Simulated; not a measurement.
# H_i (6-fold void) in Na3ScF6 (P2_1/c), charge −1

Aim: the structure, spin and electronic states of H_i (6-fold void) in Na3ScF6 (P2_1/c) with charge −1. The model is a cell of 80 host atoms with 1 H put in.

Method: plane-wave PAW DFT, LDA; relaxation and single points of a defect supercell at fixed charge in a uniform background.

## 1. The starting structure

The cell holds 81 atoms: 24 Na, 8 Sc, 48 F and 1 H. Its edges and angles: a = 14.420 Å, b = 9.704 Å, c = 14.420 Å, α = 131.2°, β = 133.5°, γ = 78.7°. It derives from Na3ScF6 (space group P2_1/c). Nearest the centre at fractional (0.247, 0.262, 0.075): H81 at 0.00 Å, F73 at 1.92 Å, F57 at 1.93 Å, Na6 at 1.95 Å, F33 at 1.95 Å, Na22 at 1.97 Å, F41 at 2.00 Å, Na14 at 2.66 Å. The cell carries charge −1.

Known beforehand: the electronic dielectric constant, (2.12, 2.10, 2.11), and the static one, principal values (6.13, 7.03, 30.48), computed on the host (DFPT, PBEsol, on the LDA cell), and a cell off the functional's own equilibrium shifts the ionic part.

The cell's shortest repeat is 9.7 Å.

## 2. Relaxing the atoms, LDA

Each atom starts 0.05 Å or so off its site in a random direction. Forces are taken at the zone centre alone. The cell holds 1 electron more than the neutral one, with a uniform background that keeps it neutral on the whole.

File qm1.relax_smeared/input.yaml:

```yaml
crystal:
  lattice:
    - [-10.68146621, 5.68821058, 7.84193655]
    - [0.17200666, -5.68821058, 7.85997114]
    - [10.68146621, 5.68821058, -7.84193655]
  atoms:
    - { symbol: Na, position: [0.34966578, 0.27038731, 0.35974352] }
    - { symbol: Na, position: [0.34966578, 0.77038731, 0.85974352] }
    - { symbol: Na, position: [0.84966578, 0.27038731, 0.85974352] }
    - { symbol: Na, position: [0.84966578, 0.77038731, 0.35974352] }
    - { symbol: Na, position: [0.08935622, 0.47961269, 0.32927847] }
    - { symbol: Na, position: [0.08935622, 0.97961269, 0.82927847] }
    - { symbol: Na, position: [0.58935622, 0.47961269, 0.82927847] }
    - { symbol: Na, position: [0.58935622, 0.97961269, 0.32927847] }
    - { symbol: Na, position: [0.15033422, 0.22961269, 0.64025648] }
    - { symbol: Na, position: [0.15033422, 0.72961269, 0.14025648] }
    - { symbol: Na, position: [0.65033422, 0.22961269, 0.14025648] }
    - { symbol: Na, position: [0.65033422, 0.72961269, 0.64025648] }
    - { symbol: Na, position: [0.41064378, 0.02038731, 0.67072153] }
    - { symbol: Na, position: [0.41064378, 0.52038731, 0.17072153] }
    - { symbol: Na, position: [0.91064378, 0.02038731, 0.17072153] }
    - { symbol: Na, position: [0.91064378, 0.52038731, 0.67072153] }
    - { symbol: Na, position: [0.25, 0.25, 0.5] }
    - { symbol: Na, position: [0.25, 0.75, 0.0] }
    - { symbol: Na, position: [0.75, 0.25, 0.0] }
    - { symbol: Na, position: [0.75, 0.75, 0.5] }
    - { symbol: Na, position: [0.25, 0.0, 0.75] }
    - { symbol: Na, position: [0.25, 0.5, 0.25] }
    - { symbol: Na, position: [0.75, 0.0, 0.25] }
    - { symbol: Na, position: [0.75, 0.5, 0.75] }
    - { symbol: Sc, position: [0.0, 0.25, 0.75] }
    - { symbol: Sc, position: [0.0, 0.75, 0.25] }
    - { symbol: Sc, position: [0.5, 0.25, 0.25] }
    - { symbol: Sc, position: [0.5, 0.75, 0.75] }
    - { symbol: Sc, position: [0.0, 0.0, 0.0] }
    - { symbol: Sc, position: [0.0, 0.5, 0.5] }
    - { symbol: Sc, position: [0.5, 0.0, 0.5] }
    - { symbol: Sc, position: [0.5, 0.5, 0.0] }
    - { symbol: F, position: [0.18432817, 0.41876504, 0.02098419] }
    - { symbol: F, position: [0.18432817, 0.91876504, 0.52098419] }
    - { symbol: F, position: [0.68432817, 0.41876504, 0.52098419] }
    - { symbol: F, position: [0.68432817, 0.91876504, 0.02098419] }
    - { symbol: F, position: [0.10221915, 0.33123496, 0.51556313] }
    - { symbol: F, position: [0.10221915, 0.83123496, 0.01556313] }
    - { symbol: F, position: [0.60221915, 0.33123496, 0.01556313] }
    - { symbol: F, position: [0.60221915, 0.83123496, 0.51556313] }
    - { symbol: F, position: [0.31567183, 0.08123496, 0.97901581] }
    - { symbol: F, position: [0.31567183, 0.58123496, 0.47901581] }
    - { symbol: F, position: [0.81567183, 0.08123496, 0.47901581] }
    - { symbol: F, position: [0.81567183, 0.58123496, 0.97901581] }
    - { symbol: F, position: [0.39778085, 0.16876504, 0.48443687] }
    - { symbol: F, position: [0.39778085, 0.66876504, 0.98443687] }
    - { symbol: F, position: [0.89778085, 0.16876504, 0.98443687] }
    - { symbol: F, position: [0.89778085, 0.66876504, 0.48443687] }
    - { symbol: F, position: [0.06253933, 0.04486632, 0.6629523] }
    - { symbol: F, position: [0.06253933, 0.54486632, 0.1629523] }
    - { symbol: F, position: [0.56253933, 0.04486632, 0.1629523] }
    - { symbol: F, position: [0.56253933, 0.54486632, 0.6629523] }
    - { symbol: F, position: [0.11808598, 0.20513368, 0.26767301] }
    - { symbol: F, position: [0.11808598, 0.70513368, 0.76767301] }
    - { symbol: F, position: [0.61808598, 0.20513368, 0.76767301] }
    - { symbol: F, position: [0.61808598, 0.70513368, 0.26767301] }
    - { symbol: F, position: [0.43746067, 0.45513368, 0.3370477] }
    - { symbol: F, position: [0.43746067, 0.95513368, 0.8370477] }
    - { symbol: F, position: [0.93746067, 0.45513368, 0.8370477] }
    - { symbol: F, position: [0.93746067, 0.95513368, 0.3370477] }
    - { symbol: F, position: [0.38191402, 0.29486632, 0.73232699] }
    - { symbol: F, position: [0.38191402, 0.79486632, 0.23232699] }
    - { symbol: F, position: [0.88191402, 0.29486632, 0.23232699] }
    - { symbol: F, position: [0.88191402, 0.79486632, 0.73232699] }
    - { symbol: F, position: [0.34829856, 0.33201458, 0.913991] }
    - { symbol: F, position: [0.34829856, 0.83201458, 0.413991] }
    - { symbol: F, position: [0.84829856, 0.33201458, 0.413991] }
    - { symbol: F, position: [0.84829856, 0.83201458, 0.913991] }
    - { symbol: F, position: [0.08197642, 0.41798542, 0.76628398] }
    - { symbol: F, position: [0.08197642, 0.91798542, 0.26628398] }
    - { symbol: F, position: [0.58197642, 0.41798542, 0.26628398] }
    - { symbol: F, position: [0.58197642, 0.91798542, 0.76628398] }
    - { symbol: F, position: [0.15170144, 0.16798542, 0.086009] }
    - { symbol: F, position: [0.15170144, 0.66798542, 0.586009] }
    - { symbol: F, position: [0.65170144, 0.16798542, 0.586009] }
    - { symbol: F, position: [0.65170144, 0.66798542, 0.086009] }
    - { symbol: F, position: [0.41802358, 0.08201458, 0.23371602] }
    - { symbol: F, position: [0.41802358, 0.58201458, 0.73371602] }
    - { symbol: F, position: [0.91802358, 0.08201458, 0.73371602] }
    - { symbol: F, position: [0.91802358, 0.58201458, 0.23371602] }
    - { symbol: H, position: [0.24675, 0.2619, 0.075462] }
  host:
    repeats: [1, 1, 1]
    atoms:
      - { symbol: Na, position: [0.34966578, 0.27038731, 0.35974352] }
      - { symbol: Na, position: [0.34966578, 0.77038731, 0.85974352] }
      # ... 78 more atoms of the perfect host
total_charge: -1
basis:
  ecutwfc: 420
  xc_grid: 2
hamiltonian:
  xc: lda
kpoints:
  mp_grid: { grid: [1, 1, 1] }
scf:
  occupations: { method: fermi_dirac, width: 0.01 }
  max_iter: 80
output:
  forces: true
  charged_corrections:
    epsilon: [2.12, 2.1, 2.11]
    static_epsilon: [[7.51, 0.0, -5.63], [0.0, 7.03, 0.0], [-5.63, 0.0, 29.1]]
    defect_position: [0.24675, 0.2619, 0.075462]
relax:
  f_tol: 0.01
  max_steps: 80
  random_displacement: { amplitude: 0.05, seed: 4227 }
checkpoint:
  write: "../qm1.relax_smeared.run"
  compress: false
  write_wavefunctions: true
  write_every: 100000
```

Launch:

```bash
dft run input.yaml --threads 4 --pin off --max-ram 7536MiB --backend cpu --events-out ev --progress --plain --runs-dir out
```

Numbers of over 12 decimals in the logs are rounded to 6 here.

Output:

```text
[... repeated set-up lines and file paths are left out, and long positions are rounded to six places ...]
Engine: dft, aarch64-unknown-linux-gnu
Pseudopotentials: kind: paw
Pseudopotential: Na, paw, valence charge 9, recommended cutoff 420 eV (normal), Na.paw
Pseudopotential: Sc, paw, valence charge 11, recommended cutoff 420 eV (normal), Sc.paw
Pseudopotential: F, paw, valence charge 7, recommended cutoff 420 eV (normal), F.paw
Pseudopotential: H, paw, valence charge 1, recommended cutoff 420 eV (normal), H.paw
Functional definition: SPW92
  exchange = slater_x
  correlation = pw_c
Crystal: 81 atoms, lattice volume = 970.464 Å³
Basis set: ecut = 420 eV, 18977 PW (Γ), exchange–correlation on 200×144×200 points (8 copies of the dense FFT grid, shifted against one another)
Bands: 402, of which v1, the nominal top of the filled ones, is band 321 counted from 1 (320 counted from 0)
Symmetry: 1 space group operations
k-points: 1
Non-local potential: Na, projectors of the file, l = 0: 3, l = 1: 2, l = 2: 1
Non-local potential: Sc, projectors of the file, l = 0: 3, l = 1: 2, l = 2: 3, l = 3: 1
Non-local potential: F, projectors of the file, l = 0: 2, l = 1: 2, l = 2: 1
Non-local potential: H, projectors of the file, l = 0: 2, l = 1: 1
PAW form: soft (Blöchl's): semilocal exchange-correlation on the pseudo side does not see the compensation charge
PAW frozen core: Na, regenerated for the run's functional, and the local potential with it (the file was generated under x = pbe(κ = 0.804, μ = 0.219515), c = pbe(β = 0.066725))
PAW frozen core: Sc, regenerated for the run's functional, and the local potential with it (the file was generated under x = pbe(κ = 0.804, μ = 0.219515), c = pbe(β = 0.066725))
PAW frozen core: F, regenerated for the run's functional, and the local potential with it (the file was generated under x = pbe(κ = 0.804, μ = 0.219515), c = pbe(β = 0.066725))
PAW one-centre angular grid: Na, 110 points (default); XC on 64 Gauss nodes
PAW one-centre angular grid: Sc, 590 points (default); XC on 64 Gauss nodes
PAW one-centre angular grid: F, 110 points (default); XC on 64 Gauss nodes
PAW one-centre angular grid: H, 110 points (default); XC on 64 Gauss nodes
Initial density: superposition of atomic densities (neutral atoms scaled as one to the charged cell's electrons: chi_scale 0, normalization atom), corrected by the library's trained network
Initial wavefunctions: pseudopotential atomic-orbital guess
Functional: x = slater, c = lda
SCF iter   1: F=—  HF=-90147.293067 eV  |F-HF|=—  |Δ(HF+E_count)|=         —  Δρ=2.90e-2  dr2=9.05e0  ethr=1.77e-3  ⟨swp⟩=6.0  Hψ=1512  notcnv=0  defer=43
preconditioner: auto → Resta (q_TF=auto, 2.547 Å⁻¹)  ε∞=3.0  [insulator: Δε(μ)=2.734 eV  Ē_g=20.065 eV  σ=0.010 eV  W_gap=1.00  n_scr=262 (ndim 8)  ℏωp=28.7 eV  f_vac=0.121  D(μ)=0.00/eV (n_scr^D=0)  ε∞_Penn≈3.0]
SCF iter   2: F=—  HF=-90144.673609 eV  |F-HF|=—  |Δ(HF+E_count)|=    2.62e0  Δρ=8.45e-3  dr2=6.18e-1  ethr=1.41e-3  ⟨swp⟩=2.0  Hψ=588  notcnv=0  defer=70
SCF iter   3: F=—  HF=-90144.530055 eV  |F-HF|=—  |Δ(HF+E_count)|=   1.44e-1  Δρ=4.11e-3  dr2=1.46e-1  ethr=9.62e-5  ⟨swp⟩=3.0  Hψ=766  notcnv=0  defer=70
SCF iter   4: F=—  HF=-90144.510715 eV  |F-HF|=—  |Δ(HF+E_count)|=   1.93e-2  Δρ=1.80e-3  dr2=6.75e-2  ethr=2.27e-5  ⟨swp⟩=2.0  Hψ=475  notcnv=0  defer=70
SCF iter   5: F=—  HF=-90144.503640 eV  |F-HF|=—  |Δ(HF+E_count)|=   7.07e-3  Δρ=1.72e-3  dr2=4.46e-2  ethr=1.05e-5  ⟨swp⟩=5.0  Hψ=496  notcnv=0  defer=70
SCF iter   6: F=—  HF=-90144.498959 eV  |F-HF|=—  |Δ(HF+E_count)|=   4.68e-3  Δρ=3.54e-4  dr2=1.64e-3  ethr=6.94e-6  ⟨swp⟩=2.0  Hψ=473  notcnv=0  defer=70
SCF iter   7: F=—  HF=-90144.500959 eV  |F-HF|=—  |Δ(HF+E_count)|=   2.00e-3  Δρ=1.06e-4  dr2=1.18e-4  ethr=2.55e-7  ⟨swp⟩=2.0  Hψ=337  notcnv=0  defer=70
SCF iter   8: F=—  HF=-90144.500954 eV  |F-HF|=—  |Δ(HF+E_count)|=   5.44e-6  Δρ=5.10e-5  dr2=5.23e-5  ethr=1.83e-8  ⟨swp⟩=2.0  Hψ=530  notcnv=0  defer=70
SCF iter   9: F=-90144.500947 eV  HF=-90144.500948 eV  |F-HF|=1.26e-6  |Δ(HF+E_count)|=   5.87e-6  Δρ=1.10e-5  dr2=1.90e-6  ethr=3.89e-10  ⟨swp⟩=2.0  Hψ=1084  notcnv=0
SCF 1 converged in 9 iterations: F = -90144.500947 eV  dr2 = 1.90e-6
  greatest PAW one-centre occupation: 0.999 electrons in one spin orbital (limit 2), on the Na atom at site 21 (counted from 0), in its partial waves of l = 0
relax step   1: F+E_penalty+E_count = -90144.50094681 eV  Δ(F+E_penalty+E_count) = +0.000e0 eV  max|allowed force component| = 1.800e0 eV/Å  Δτ_max = 0.0000 Å  (9 SCF iters, dr2 threshold 2.50e-6 eV, accepted)
[... the SCF cycles and remarks between the steps are left out from here to the last step ...]
relax step   2: F+E_penalty+E_count = -90145.86786596 eV  Δ(F+E_penalty+E_count) = -1.367e0 eV  max|allowed force component| = 1.731e0 eV/Å  Δτ_max = 0.1998 Å  (7 SCF iters, dr2 threshold 1.00e-4 eV, accepted)
relax step   3: F+E_penalty+E_count = -90146.93850100 eV  Δ(F+E_penalty+E_count) = -1.071e0 eV  max|allowed force component| = 1.061e0 eV/Å  Δτ_max = 0.1939 Å  (6 SCF iters, dr2 threshold 1.00e-4 eV, accepted)
relax step   4: F+E_penalty+E_count = -90147.38059639 eV  Δ(F+E_penalty+E_count) = -4.421e-1 eV  max|allowed force component| = 8.860e-1 eV/Å  Δτ_max = 0.2000 Å  (6 SCF iters, dr2 threshold 1.00e-4 eV, accepted)
relax step   5: F+E_penalty+E_count = -90147.68998219 eV  Δ(F+E_penalty+E_count) = -3.094e-1 eV  max|allowed force component| = 3.849e-1 eV/Å  Δτ_max = 0.1958 Å  (6 SCF iters, dr2 threshold 1.00e-4 eV, accepted)
relax step   6: F+E_penalty+E_count = -90147.86287771 eV  Δ(F+E_penalty+E_count) = -1.729e-1 eV  max|allowed force component| = 2.229e-1 eV/Å  Δτ_max = 0.1965 Å  (6 SCF iters, dr2 threshold 2.80e-5 eV, accepted)
relax step   7: F+E_penalty+E_count = -90147.94762661 eV  Δ(F+E_penalty+E_count) = -8.475e-2 eV  max|allowed force component| = 1.392e-1 eV/Å  Δτ_max = 0.2000 Å  (7 SCF iters, dr2 threshold 9.38e-6 eV, accepted)
relax step   8: F+E_penalty+E_count = -90147.97593357 eV  Δ(F+E_penalty+E_count) = -2.831e-2 eV  max|allowed force component| = 3.707e-2 eV/Å  Δτ_max = 0.1422 Å  (6 SCF iters, dr2 threshold 6.49e-6 eV, accepted)
relax step   9: F+E_penalty+E_count = -90147.97820469 eV  Δ(F+E_penalty+E_count) = -2.271e-3 eV  max|allowed force component| = 6.309e-2 eV/Å  Δτ_max = 0.1179 Å  (8 SCF iters, accepted)
relax step  10: F+E_penalty+E_count = -90147.98431781 eV  Δ(F+E_penalty+E_count) = -6.113e-3 eV  max|allowed force component| = 3.962e-2 eV/Å  Δτ_max = 0.0332 Å  (7 SCF iters, dr2 threshold 2.82e-7 eV, accepted)
relax step  11: F+E_penalty+E_count = -90147.98502210 eV  Δ(F+E_penalty+E_count) = -7.043e-4 eV  max|allowed force component| = 1.449e-2 eV/Å  Δτ_max = 0.0126 Å  (6 SCF iters, dr2 threshold 6.19e-7 eV, accepted)
SCF iter   1: F=—  HF=-90147.983394 eV  |F-HF|=—  |Δ(HF+E_count)|=         —  Δρ=4.28e-4  dr2=9.62e-4  ethr=1.69e-6  ⟨swp⟩=4.0  Hψ=810  notcnv=0  defer=61
SCF iter   2: F=—  HF=-90147.983117 eV  |F-HF|=—  |Δ(HF+E_count)|=   2.77e-4  Δρ=2.19e-4  dr2=2.68e-4  ethr=1.50e-7  ⟨swp⟩=2.0  Hψ=468  notcnv=0  defer=61
SCF iter   3: F=—  HF=-90147.982999 eV  |F-HF|=—  |Δ(HF+E_count)|=   1.17e-4  Δρ=4.62e-5  dr2=1.38e-5  ethr=4.18e-8  ⟨swp⟩=2.0  Hψ=654  notcnv=0  defer=61
SCF iter   4: F=—  HF=-90147.985104 eV  |F-HF|=—  |Δ(HF+E_count)|=   2.10e-3  Δρ=1.96e-5  dr2=2.50e-6  ethr=2.15e-9  ⟨swp⟩=2.0  Hψ=625  notcnv=0  defer=61
SCF iter   5: F=—  HF=-90147.985104 eV  |F-HF|=—  |Δ(HF+E_count)|=   4.94e-7  Δρ=4.57e-6  dr2=2.33e-7  ethr=3.90e-10  ⟨swp⟩=2.0  Hψ=625  notcnv=0  defer=61
SCF iter   6: F=-90147.985104 eV  HF=-90147.985104 eV  |F-HF|=4.96e-9  |Δ(HF+E_count)|=   2.44e-8  Δρ=1.27e-6  dr2=1.85e-8  ethr=1.56e-11  ⟨swp⟩=3.0  Hψ=1040  notcnv=0
SCF 12 converged in 6 iterations: F = -90147.985104 eV  dr2 = 1.85e-8
relax step  12: F+E_penalty+E_count = -90147.98510381 eV  Δ(F+E_penalty+E_count) = -8.171e-5 eV  max|allowed force component| = 1.783e-3 eV/Å  Δτ_max = 0.0046 Å  (6 SCF iters, accepted)
NSCF: frozen V_eff on 1 k-points
the band table was solved once a step of the walk had ended and its energy, with any forces and stress, was formed, with the checks that follow a solve (1370 applications of the Hamiltonian). They found nothing against the state; [...]
SCF converged after 6 iterations
Free energy (F): -90147.985104 eV
Harris-Foulkes:  -90147.985104 eV  (|F-HF|=4.96e-9)
Internal energy: -90147.985104 eV  (E = F + TS)
E sigma→0 (E₀):  -90147.985104 eV
Fermi energy:    6.640708 eV
--- Per-component energies (eV) ---
  E_band       = -7997.598369
  E_kinetic    = 14934.869210
  E_local      = -61806.598873  (includes V_loc(G=0)·N_el)
  E_nonlocal   = 7093.094353
  E_hartree    = 22013.069613
  E_xc         = -5542.451053
  E_vxc        = -7142.518957  (∫ρ·V_xc dr)
  E_paw        = -22144.070430  (= ΣΔE_a)
  E_vpaw       = -5102.675951  (= ΣTr[D̂ρ^β])
  E_aug_tail   = 0.093931  (compensation charges beyond the density's cutoff)
  E_ewald      = -44707.248679
  E_core_change = 11.256825  (= ΣΔE_core)
  E_smearing   = -0.000000  (= −TS)
  E_closure    = 0.000000  (closes the sum)
  E_deformation_potential = -13.640973  (in the stress; not in F)
  Σ components = -90147.985104   (vs F -90147.985104, Δ=0.00e0)
--- Forces (eV/Å), atoms counted from 1 ---
  atom   1  Na     0.00063133     0.00013843     0.00036576
  atom   2  Na    -0.00053831     0.00010504     0.00017528
  [... 3 atoms left out ...]
  atom   6  Na    -0.00053896    -0.00036275    -0.00062376
  [... 7 atoms left out ...]
  atom  14  Na    -0.00037143    -0.00063373     0.00160255
  [... 7 atoms left out ...]
  atom  22  Na     0.00060627    -0.00007275    -0.00028864
  [... 4 atoms left out ...]
  atom  27  Sc    -0.00178168     0.00156104     0.00006104
  [... 5 atoms left out ...]
  atom  33  F     -0.00012818     0.00125994     0.00013589
  [... 7 atoms left out ...]
  atom  41  F      0.00137508     0.00016565     0.00116832
  [... 15 atoms left out ...]
  atom  57  F     -0.00009924    -0.00032074     0.00005522
  [... 15 atoms left out ...]
  atom  73  F      0.00007487     0.00005913     0.00015614
  [... 5 atoms left out ...]
  atom  79  F      0.00021964    -0.00061683    -0.00025322
  [... 1 atom left out ...]
  atom  81  H      0.00082065    -0.00028297     0.00031838
  max |Σ_I F_I| component: 4.38e-4 eV/Å
--- Charged-cell corrections in eV (Makov–Payne, q = -1.000 e, ε = [[7.510, 0.000, -5.630], [0.000, 7.030, 0.000], [-5.630, 0.000, 29.100]]) ---
  F (periodic)     = -90147.985104  (uncorrected; the corrections below are reported, never added to it)
  E_corr1          = +0.178506  (monopole, q²α_M/2ε̄L, of the cell on which ε is isotropic)
  F Makov-Payne    = -90147.806598  (F + E_corr1; no measured alignment; for a localised charge, not one spread in a band: unchecked)
  no potential alignment in this run, which stands beside a crystal: run the host's input off dft write-host-input, and read the two finished runs by dft place-levels (neither reads a slab, a wire or a sheet, whose cell leaves a vacuum)
--- Band table (eV) ---
  k-point 0: bands = ["-44.9900", "-44.9525", "-44.9325", "-44.9236", [... 394 left out ...] "14.7238", "14.7543", "14.8104", "14.8417"]
--- Relaxed structure (12 steps of the walk, 12 accepted, 0 SCFs on fresh bases) ---
  F+E_penalty+E_count = -90147.98510381 eV   max|allowed force component| = 1.783e-3 eV/Å
  atoms:
    - { symbol: Na, position: [0.357936, 0.273921, 0.368559] }
    - { symbol: Na, position: [0.354168, 0.761524, 0.860642] }
    [... 3 atoms left out ...]
    - { symbol: Na, position: [0.120420, 1.018580, 0.864978] }
    [... 7 atoms left out ...]
    - { symbol: Na, position: [0.409663, 0.530454, 0.164565] }
    [... 7 atoms left out ...]
    - { symbol: Na, position: [0.271366, 0.500237, 0.261584] }
    [... 4 atoms left out ...]
    - { symbol: Sc, position: [0.483113, 0.255339, 0.241679] }
    [... 5 atoms left out ...]
    - { symbol: F, position: [0.177176, 0.451723, 0.023385] }
    [... 7 atoms left out ...]
    - { symbol: F, position: [0.318576, 0.021870, 0.950784] }
    [... 15 atoms left out ...]
    - { symbol: F, position: [0.487701, 0.477589, 0.432133] }
    [... 15 atoms left out ...]
    - { symbol: F, position: [0.149146, 0.168619, 0.090940] }
    [... 5 atoms left out ...]
    - { symbol: F, position: [0.925597, 0.084504, 0.741633] }
    [... 1 atom left out ...]
    - { symbol: H, position: [0.335104, 0.328147, 0.137243] }
```

It took 1.9 min on 4 threads of Arm Neoverse V1, shared host; peak memory 1.6 GiB.

Relaxation path:

```
step  energy less that of the first step (eV)  largest force component (eV/Å)
   1                                   0.0000                          1.7995
   2                                  -1.3669                          1.7309
   3                                  -2.4376                          1.0613
   4                                  -2.8796                          0.8860
   5                                  -3.1890                          0.3849
   6                                  -3.3619                          0.2229
   7                                  -3.4467                          0.1392
   8                                  -3.4750                          0.0371
   9                                  -3.4773                          0.0631
  10                                  -3.4834                          0.0396
  11                                  -3.4841                          0.0145
  12                                  -3.4842                          0.0018
```

The atoms that moved most (Å, from the sites as typed, ahead of the random displacement, the mean shift of all atoms taken out):

| atom | dx | dy | dz | length |
| --- | --- | --- | --- | --- |
| H81 | -0.272 | 0.480 | 0.730 | 0.914 |
| F57 | 0.483 | 0.701 | -0.175 | 0.870 |
| F41 | -0.342 | 0.196 | -0.222 | 0.452 |
| F52 | 0.229 | 0.243 | -0.242 | 0.412 |
| F35 | -0.256 | 0.161 | -0.248 | 0.391 |
| Na12 | 0.054 | -0.033 | 0.315 | 0.321 |
| Na6 | 0.057 | 0.161 | 0.270 | 0.320 |
| F33 | 0.108 | -0.212 | 0.185 | 0.301 |

The largest force component ends at 0.0018 eV/Å, within the tolerance of 0.01 eV/Å. The energy fell by 3.48 eV, counted from the randomly displaced start.

Neighbours of H81 at the end:

```
atom  distance (Å)
Sc27         1.925
Na14         2.095
Na22         2.138
 F41         2.234
 F57         2.295
 Na6         2.322
 F33         2.386
 F71         2.615
```

[end of part 1 of 2]

[Logs are printed without paths, hosts, clocks, repeated set-up lines and the standing remarks that a program may print on its own settings, such as how far it seeks lower states.]

[Hosts, paths, dates, database ids (printed as entryN), source tags and the programs' standing remarks are cut or masked in the printed files.]

[A defect's name tells the site on which it was built; relaxed atoms can leave that site.]

[For some hosts the program warned that the k-mesh of the response run may be too coarse for force constants and the static dielectric constant; such warnings are not shown here.]
